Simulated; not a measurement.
# Tc of YbAl3 (Pm-3m) from its phonons, part 2 of 2

Wanted: λ, ω_log and Tc of YbAl3 (Pm-3m). The cell shown first is a relaxed one, from steps not shown here.

DFT PBEsol, scalar-relativistic, plane waves, PAW.

So far, coupling constant λ: step 2 (resistivity: q 2×2×2, k 6×6×6, scattering 8×8×8) 0.129. Also log mean phonon energy ħω_log (meV): step 2 20.4.

## 3. Electron–phonon run: q 2×2×2, k 6×6×6, scattering 12×12×12

The next rung changes the scattering mesh, which samples the Fermi surface.

input.yaml

```yaml
crystal:
  lattice:
    - [4.1794522304, 0.0, 0.0]
    - [0.0, 4.1794522304, 0.0]
    - [0.0, 0.0, 4.1794522304]
  atoms:
    - { symbol: Yb, position: [0.0, 0.0, 0.0] }
    - { symbol: Al, position: [0.0, 0.5, 0.5] }
    - { symbol: Al, position: [0.5, 0.5, 0.0] }
    - { symbol: Al, position: [0.5, 0.0, 0.5] }
kpoints:
  mp_grid: { grid: [6, 6, 6] }
hamiltonian:
  xc: pbesol
scf:
  occupations: { method: methfessel_paxton, width: 0.2 }
output:
  eigenvalues: true
phonons:
  method: dfpt
  qmesh: [2, 2, 2]
  temperatures: { t_max: 1000, t_step: 50 }
  qpath:
    path:
      - [[0.0, 0.0, 0.0], [0.0, 0.5, 0.0], [0.5, 0.5, 0.0], [0.0, 0.0, 0.0], [0.5, 0.5, 0.5], [0.0, 0.5, 0.0]]
      - [[0.5, 0.5, 0.5], [0.5, 0.5, 0.0]]
    npoints: 10
  electrical_resistivity:
    mesh: [12, 12, 12]
    temperatures: [20.0, 50.0, 77.0, 100.0, 150.0, 200.0, 300.0, 400.0, 600.0, 800.0]
  superconductivity: { mesh: [12, 12, 12] }
```

Launch:

```console
dft run input.yaml --threads 4 --pin off --max-ram 10240MiB --backend cpu --events-out ev --progress --plain --runs-dir out
```

Numbers of over 12 decimals in the logs are rounded to 6 here.

The program printed:

```text
[...]
Crystal: 4 atoms, lattice volume = 73.006 Å³
Basis set: ecut = 420 eV, 1365 PW (Γ), exchange–correlation on 60×60×60 points (8 copies of the dense FFT grid, shifted against one another)
Bands: 21, of which v1, the nominal top of the filled ones, is band 17 counted from 1 (16 counted from 0)
Symmetry: 48 space group operations
k-points: 20 of 216
[...]
SCF iter   1: F=—  HF=-15252.669307 eV  |F-HF|=—  |Δ(HF+E_count)|=         —  Δρ=1.74e-1  dr2=1.91e1  ethr=3.10e-3  ⟨swp⟩=5.8  Hψ=2129  notcnv=0
[...]
SCF iter  12: F=-15251.635987 eV  HF=-15251.635987 eV  |F-HF|=1.82e-12  |Δ(HF+E_count)|=  2.00e-11  S|Δr|=    0.00e0  Δρ=4.09e-8  dr2=1.56e-12  ethr=1.00e-12  ⟨swp⟩=6.4  Hψ=2430  notcnv=0
SCF 1 converged in 12 iterations: F = -15251.635987 eV  dr2 = 1.56e-12
[...]
NSCF: frozen V_eff on 20 k-points
[...]
SCF iter   1: F=—  HF=-15252.669307 eV  |F-HF|=—  |Δ(HF+E_count)|=         —  Δρ=1.74e-1  dr2=1.91e1  ethr=3.10e-3  ⟨swp⟩=5.8  Hψ=2129  notcnv=0
[...]
SCF iter  12: F=-15251.635987 eV  HF=-15251.635987 eV  |F-HF|=0.00e0  |Δ(HF+E_count)|=  1.82e-11  S|Δr|=    0.00e0  Δρ=4.09e-8  dr2=1.56e-12  ethr=1.00e-12  ⟨swp⟩=3.0  Hψ=1487  notcnv=0
SCF 2 converged in 12 iterations: F = -15251.635987 eV  dr2 = 1.56e-12
[...]
SCF converged after 12 iterations
[...]
Free energy (F): -15251.635987 eV
[...]
Internal energy: -15251.742853 eV  (E = F + TS)
E sigma→0 (E₀):  -15251.662704 eV
Entropy (-TS):   0.106866 eV (26.716 meV/atom)
Fermi energy:    10.184719 eV
[...]
--- Band table (eV; the first three rows and the last of 20) ---
  k-point 0: bands = [... 13 lower, 9.9431, 10.1686, 10.1686, 10.1686, 11.9088, 13.0282, 13.0282, 13.0282]
  k-point 1: bands = [... 13 lower, 9.9373, 10.1180, 10.1180, 10.2887, 12.5912, 12.5912, 13.0240, 13.1737]
  k-point 2: bands = [... 13 lower, 9.9265, 10.0061, 10.0061, 11.1950, 12.1866, 12.1913, 12.1913, 13.5193]
  k-point 19: bands = [... 13 lower, 9.9364, 9.9667, 9.9667, 9.9667, 10.0111, 11.5692, 15.6496, 15.6496]
[...]
ASR residual: 2.480e-5 → 0.000e0 eV/Å²; symmetrization residual: 1.916e-7 eV/Å²
  ASR residual per site (eV/Å²): 2.48e-5 1.29e-5 1.29e-5 1.29e-5
[...]
--- Phonons (arbitrary-q DFPT): 4 irreducible q on the 2×2×2 mesh ---
[...]
interpolated dispersion: 62 rows × 12 modes
[...]
--- Electrical resistivity: potentials and phonons of a 2×2×2 supercell ---
[...]
at the Fermi level of each mesh (of a tensor a third of its trace):
[...]
12×12×12                     0.9300              4.2452    0.1381    0.1633          20.235
          6×6×6                     9.1966              4.2549    1.9441    2.5303          26.396
          3×3×3                     0.8851              3.9679    0.1608    0.1957          20.918
  resistivity on the deck's mesh, µΩ·cm:
[...]
20.00     1.0691e-2              no     1.0691e-2     1.0691e-2     1.0691e-2       2.2504e-2         1.3407e-2
     50.00     3.8109e-1              no     3.8109e-1     3.8109e-1     3.8109e-1       5.4444e-1         3.5845e-1
     77.00      1.1678e0              no      1.1678e0      1.1678e0      1.1678e0        1.4681e0          1.0717e0
    100.00      2.0426e0              no      2.0426e0      2.0426e0      2.0426e0        2.4255e0          1.8911e0
    150.00      4.1429e0              no      4.1429e0      4.1429e0      4.1429e0        4.6289e0          3.9053e0
    200.00      6.2082e0              no      6.2082e0      6.2082e0      6.2082e0        6.7970e0          5.9030e0
    300.00      1.0130e1              no      1.0130e1      1.0130e1      1.0130e1        1.0972e1          9.6963e0
    400.00      1.3891e1              no      1.3891e1      1.3891e1      1.3891e1        1.5030e1          1.3334e1
    600.00      2.1167e1              no      2.1167e1      2.1167e1      2.1167e1        2.2870e1          2.0388e1
    800.00      2.8038e1              no      2.8038e1      2.8038e1      2.8038e1        3.0160e1          2.7095e1
[...]
vibrations of 8 cells: unjudged by the run; compare a larger repeat
[...]
--- Superconductivity: potentials and phonons of a 2×2×2 supercell ---
           mesh         λ    ħω_log (meV)  μ* declared at (meV)
       12×12×12    0.1381          20.235               24.161
          6×6×6    1.9441          26.396               27.744
          3×3×3    0.1608          20.918               24.356
  λ by the species' shares of the modes' patterns: Yb 0.0446, Al 0.0935
[...]
0.08      0.000         0.000    none_found    none_found    none_found    none_found     none_found
      0.10      0.000         0.000    none_found    none_found    none_found    none_found     none_found
      0.12      0.000         0.000    none_found    none_found    none_found    none_found     none_found
      0.13          -             -    none_found    none_found    none_found    none_found     none_found
      0.14          -             -    none_found    none_found    none_found    none_found     none_found
      0.16          -             -    none_found    none_found    none_found    none_found     none_found
      0.20          -             -    none_found    none_found    none_found    none_found     none_found
  none_found: no transition down to 0.1 K
[...]
vibrations of 8 cells: unjudged by the run; compare a larger repeat
[...]
```

Wall time 3.2 min (4 threads of Arm Neoverse V2, shared host); peak memory 3.3 GiB; 12 min of CPU time.

Numbers from this step:

```yaml
resistivity_at_300_k: 10.13 μΩ cm
coupling_constant_lambda: 0.1381
density_of_states_at_the_fermi_level: 0.93 states/eV a spin and cell
log_mean_phonon_energy_omega_log: 20.23 meV
transport_coupling_constant_lambda_tr: 0.1633, 0.1633, 0.1633 (xx, yy, zz)
drude_plasma_energy: 4.245, 4.245, 4.245 eV (xx, yy, zz)
resistivity_times_mean_free_path: 15.34, 15.34, 15.34 × 10⁻¹⁶ Ω m² (xx, yy, zz)
```

An empty cell: under 1 mK by a formula, or no transition down to the floor of the Eliashberg search. Transition temperatures:

| μ* | McMillan Tc (K) | Allen–Dynes Tc (K) |
| --- | --- | --- |
| 0.08 | - | - |
| 0.1 | - | - |
| 0.12 | - | - |
| 0.13 | - | - |
| 0.14 | - | - |
| 0.16 | - | - |
| 0.2 | - | - |

The Eliashberg function α²F has structure finer than the step of the table below, so its rows give means over 1 meV, whole bins alone (the curve runs from 0.139 to 35.5 meV). Peaks (meV: height): α²F 11.5: 0.0686, 15.2: 0.0587, 22.1: 0.0587, 28.0: 0.136, 30.2: 0.179, 32.7: 0.240; α²F tr 11.5: 0.105, 15.2: 0.0921, 22.1: 0.0554, 28.0: 0.162, 30.2: 0.191, 32.7: 0.225.

Eliashberg function α²F against phonon energy; means over each step:

| phonon energy (meV) | α²F | α²F tr |
| --- | --- | --- |
| 1 | 0 | 0 |
| 2 | 2.7e-5 | 0 |
| 3 | 2.6e-4 | 6.1e-5 |
| 4 | 9.0e-4 | 3.3e-4 |
| 5 | 0.00186 | 8.0e-4 |
| 6 | 0.00336 | 0.00193 |
| 7 | 0.00512 | 0.00371 |
| 8 | 0.00741 | 0.00667 |
| 9 | 0.0112 | 0.0122 |
| 10 | 0.0166 | 0.0202 |
| 11 | 0.0461 | 0.0662 |
| 12 | 0.0643 | 0.0982 |
| 13 | 0.0421 | 0.0637 |
| 14 | 0.0290 | 0.0451 |
| 15 | 0.0440 | 0.0675 |
| 16 | 0.0129 | 0.0202 |
| 17 | 0.00837 | 0.0116 |
| 18 | 0.0147 | 0.0186 |
| 19 | 0.0200 | 0.0245 |
| 20 | 0.0251 | 0.0290 |
| 21 | 0.0383 | 0.0419 |
| 22 | 0.0500 | 0.0475 |
| 23 | 0.0199 | 0.0148 |
| 24 | 0.0307 | 0.0282 |
| 25 | 0.0392 | 0.0419 |
| 26 | 0.0501 | 0.0570 |
| 27 | 0.0764 | 0.0913 |
| 28 | 0.105 | 0.127 |
| 29 | 0.0720 | 0.0859 |
| 30 | 0.144 | 0.155 |
| 31 | 0.0947 | 0.108 |
| 32 | 0.125 | 0.135 |
| 33 | 0.202 | 0.182 |
| 34 | 0.0937 | 0.0943 |

The Eliashberg function α²F has structure finer than the step of the table below, so its rows give means over 1 meV, whole bins alone (the curve runs from 0.139 to 35.5 meV). Peaks (meV: height): α²F 11.5: 0.0686, 15.2: 0.0587, 22.1: 0.0587, 28.0: 0.136, 30.2: 0.179, 32.7: 0.240; Yb 11.5: 0.06, 15.2: 0.0564, 32.7: 0.0136; Al 22.1: 0.0548, 28.0: 0.136, 30.2: 0.176, 32.7: 0.227.

Eliashberg function α²F against phonon energy; means over each step:

| phonon energy (meV) | α²F | Yb | Al |
| --- | --- | --- | --- |
| 1 | 0 | 0 | 0 |
| 2 | 2.7e-5 | 6.7e-6 | 0 |
| 3 | 2.6e-4 | 2.0e-4 | 6.0e-5 |
| 4 | 9.0e-4 | 6.3e-4 | 2.7e-4 |
| 5 | 0.00186 | 0.00132 | 5.5e-4 |
| 6 | 0.00336 | 0.00242 | 9.7e-4 |
| 7 | 0.00512 | 0.00372 | 0.00139 |
| 8 | 0.00741 | 0.00549 | 0.00192 |
| 9 | 0.0112 | 0.00860 | 0.00266 |
| 10 | 0.0166 | 0.0132 | 0.00343 |
| 11 | 0.0461 | 0.0394 | 0.00661 |
| 12 | 0.0643 | 0.0567 | 0.00758 |
| 13 | 0.0421 | 0.0379 | 0.00416 |
| 14 | 0.0290 | 0.0268 | 0.00218 |
| 15 | 0.0440 | 0.0420 | 0.00204 |
| 16 | 0.0129 | 0.00905 | 0.00389 |
| 17 | 0.00837 | 8.3e-6 | 0.00836 |
| 18 | 0.0147 | 1.1e-4 | 0.0146 |
| 19 | 0.0200 | 3.8e-4 | 0.0197 |
| 20 | 0.0251 | 8.0e-4 | 0.0243 |
| 21 | 0.0383 | 0.00176 | 0.0366 |
| 22 | 0.0500 | 0.00306 | 0.0470 |
| 23 | 0.0199 | 0.00198 | 0.0179 |
| 24 | 0.0307 | 0.00231 | 0.0284 |
| 25 | 0.0392 | 9.6e-4 | 0.0382 |
| 26 | 0.0501 | 3.6e-4 | 0.0497 |
| 27 | 0.0764 | 4.7e-4 | 0.0759 |
| 28 | 0.105 | 4.8e-4 | 0.105 |
| 29 | 0.0720 | 4.9e-4 | 0.0715 |
| 30 | 0.144 | 0.00185 | 0.142 |
| 31 | 0.0947 | 0.00193 | 0.0928 |
| 32 | 0.125 | 0.00640 | 0.119 |
| 33 | 0.202 | 0.00976 | 0.192 |
| 34 | 0.0937 | 0.00519 | 0.0886 |

## 4. Results

| Property | Result |
| --- | --- |
| meshes | q 2×2×2, k 6×6×6, scattering 12×12×12 |
| coupling constant λ | 0.138 |
| log mean phonon energy ħω_log | 20.2 meV |

**Reading.** In the last run (PBEsol, q 2×2×2, k 6×6×6, scattering 12×12×12), with λ = 0.14 and ħω_log = 20.2 meV, Tc at μ* = 0.13 is under 1 mK by the formulas. In that run Allen and Dynes's formula gives no transition above 0.05 K at μ* = 0.10 or more. By the run's own test λ is not converged in the fine mesh: it moves by 1308 % between the two finest, and by up to 4500 % in the other runs. The run's transport test calls it not converged in the mesh; ρ(300 K) moves by 9 % in the component that moves most. Over the runs, λ takes the values 0.129 and 0.138, in the order shown. In this family the pairing and the mass enhancement may come from spin or valence fluctuations and not from phonons. μ* is a typed number, phonons are harmonic, and spin fluctuations are left out; with λ this near or under μ*(1 + 0.62 λ), the formulas give Tc only to its order of magnitude, or none.

[Logs are printed without paths, hosts, clocks, repeated set-up lines and the standing remarks that a program may print on its own settings, such as how far it seeks lower states.]

[Hosts, paths, dates, database ids (printed as entryN), source tags and the programs' standing remarks are cut or masked in the printed files.]
